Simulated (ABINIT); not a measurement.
A series of runs on Ga2O3 (R-3c).

The structure is trigonal, space group R-3c (No. 167). The conventional cell has a = 4.997 Å, b = 4.997 Å, c = 13.451 Å, α = 90.00°, β = 90.00°, γ = 120.00°. Nearest to Ga lie 6 O at 1.93 to 2.08 Å. Nearest to O lie 4 Ga at 1.93 to 2.08 Å. Farther neighbours and most contacts between anions are not listed.

```cif
data_structure
_symmetry_space_group_name_H-M 'P 1'
_symmetry_Int_Tables_number 1
_cell_length_a 5.3317
_cell_length_b 5.3317
_cell_length_c 5.3317
_cell_angle_alpha 55.894
_cell_angle_beta 55.894
_cell_angle_gamma 55.894
_cell_volume 96.97
loop_
_atom_site_label
_atom_site_type_symbol
_atom_site_fract_x
_atom_site_fract_y
_atom_site_fract_z
_atom_site_occupancy
Ga1 Ga 0.85559 0.85559 0.85559 1
Ga2 Ga 0.64441 0.64441 0.64441 1
Ga3 Ga 0.14441 0.14441 0.14441 1
Ga4 Ga 0.35559 0.35559 0.35559 1
O5 O 0.75000 0.44683 0.05317 1
O6 O 0.44683 0.05317 0.75000 1
O7 O 0.05317 0.75000 0.44683 1
O8 O 0.25000 0.55317 0.94683 1
O9 O 0.94683 0.25000 0.55317 1
O10 O 0.55317 0.94683 0.25000 1
```

The cell and positions are those that the Materials Project relaxed with its own functionals (PBE, PBE+U or r2SCAN), kept fixed. This is not the form that Ga2O3 usually takes at ambient conditions.

Binding of the lowest exciton below the direct gap on several meshes. The term is the screened Coulomb energy of one cell of the mesh. Program: ABINIT 10.8.3.

```tsv
run	mesh cell's Coulomb term (eV)	binding (eV)
10×10×10	0.2148	0.233
8×8×8	0.2685	0.283
4×4×4	0.537	0.528
```

Q: Fit the values against the mesh cell's Coulomb term by a straight line and predict the withheld run, 6×6×6 (mesh cell's Coulomb term = 0.358). How good is the prediction?

Least squares: the means are x = 0.3401 and y = 0.348 eV; Σ(x − x̄)(y − ȳ) = 0.05466 and Σ(x − x̄)² = 0.05959, so the slope is 0.9171.

binding: 0.036 +0.9171 x eV, with an r.m.s. residual of 0.000 eV. It predicts 0.364 eV; the run gave 0.368 eV, a miss of +0.004 eV, 1 % of the range of the series. The prediction is good.

The binding follows the mesh's own term while the mesh is too coarse to resolve the exciton, and levels off only beyond that, so no converged binding can be read from this line.

Limits: not at the basis limit; no spin-orbit coupling.

Measured cost of this study's runs, whether or not they are used above (ABINIT, PBE, Ga2O3, 10 atoms, cutoff 45 Ha), all on 8 MPI ranks of Arm Neoverse V2, shared host:

| run | k-mesh | bands | empty bands | screening cutoff | wall time |
| --- | --- | --- | --- | --- | --- |
| SCF | 4×4×4 | – | – | – | 73 s |
| states at fixed density | 4×4×4 | 191 | – | – | 2.2 min |
| BSE | 4×4×4 | 61 | 1 | 3 Ha | 7.7 s |
| states at fixed density | 6×6×6 | 74 | – | – | 80 s |
| BSE | 6×6×6 | 61 | 1 | 3 Ha | 20 s |
| states at fixed density | 8×8×8 | 74 | – | – | 2.8 min |
| BSE | 8×8×8 | 61 | 1 | 3 Ha | 57 s |
| states at fixed density | 10×10×10 | 74 | – | – | 4.8 min |
| BSE | 10×10×10 | 61 | 1 | 3 Ha | 2.9 min |

Each time is that of one step. Some steps read the files of earlier runs, which need not all be listed here.

[Paths, hosts, dates, memory and timing lines, banners, echoed tables and standing remarks are left out of the program output.]

[Logs are printed without paths, hosts, clocks, repeated set-up lines and the standing remarks that a program may print on its own settings, such as how far it seeks lower states.]

[Runs of the session that timed out or met a known fault of the program may be left out.]

[Hosts, paths, dates, database ids (printed as entryN), source tags and the programs' standing remarks are cut or masked in the printed files.]

[G0W0 gaps are taken among the corrected bands and points alone; a level outside them can change the order at an edge.]

[Where the unnamed code stands beside ABINIT at settings called matched, ABINIT's density can come from a denser mesh and the files from another edition; pairs whose starting gaps differed by over 0.03 eV were left out, so agreement reads better than it is.]
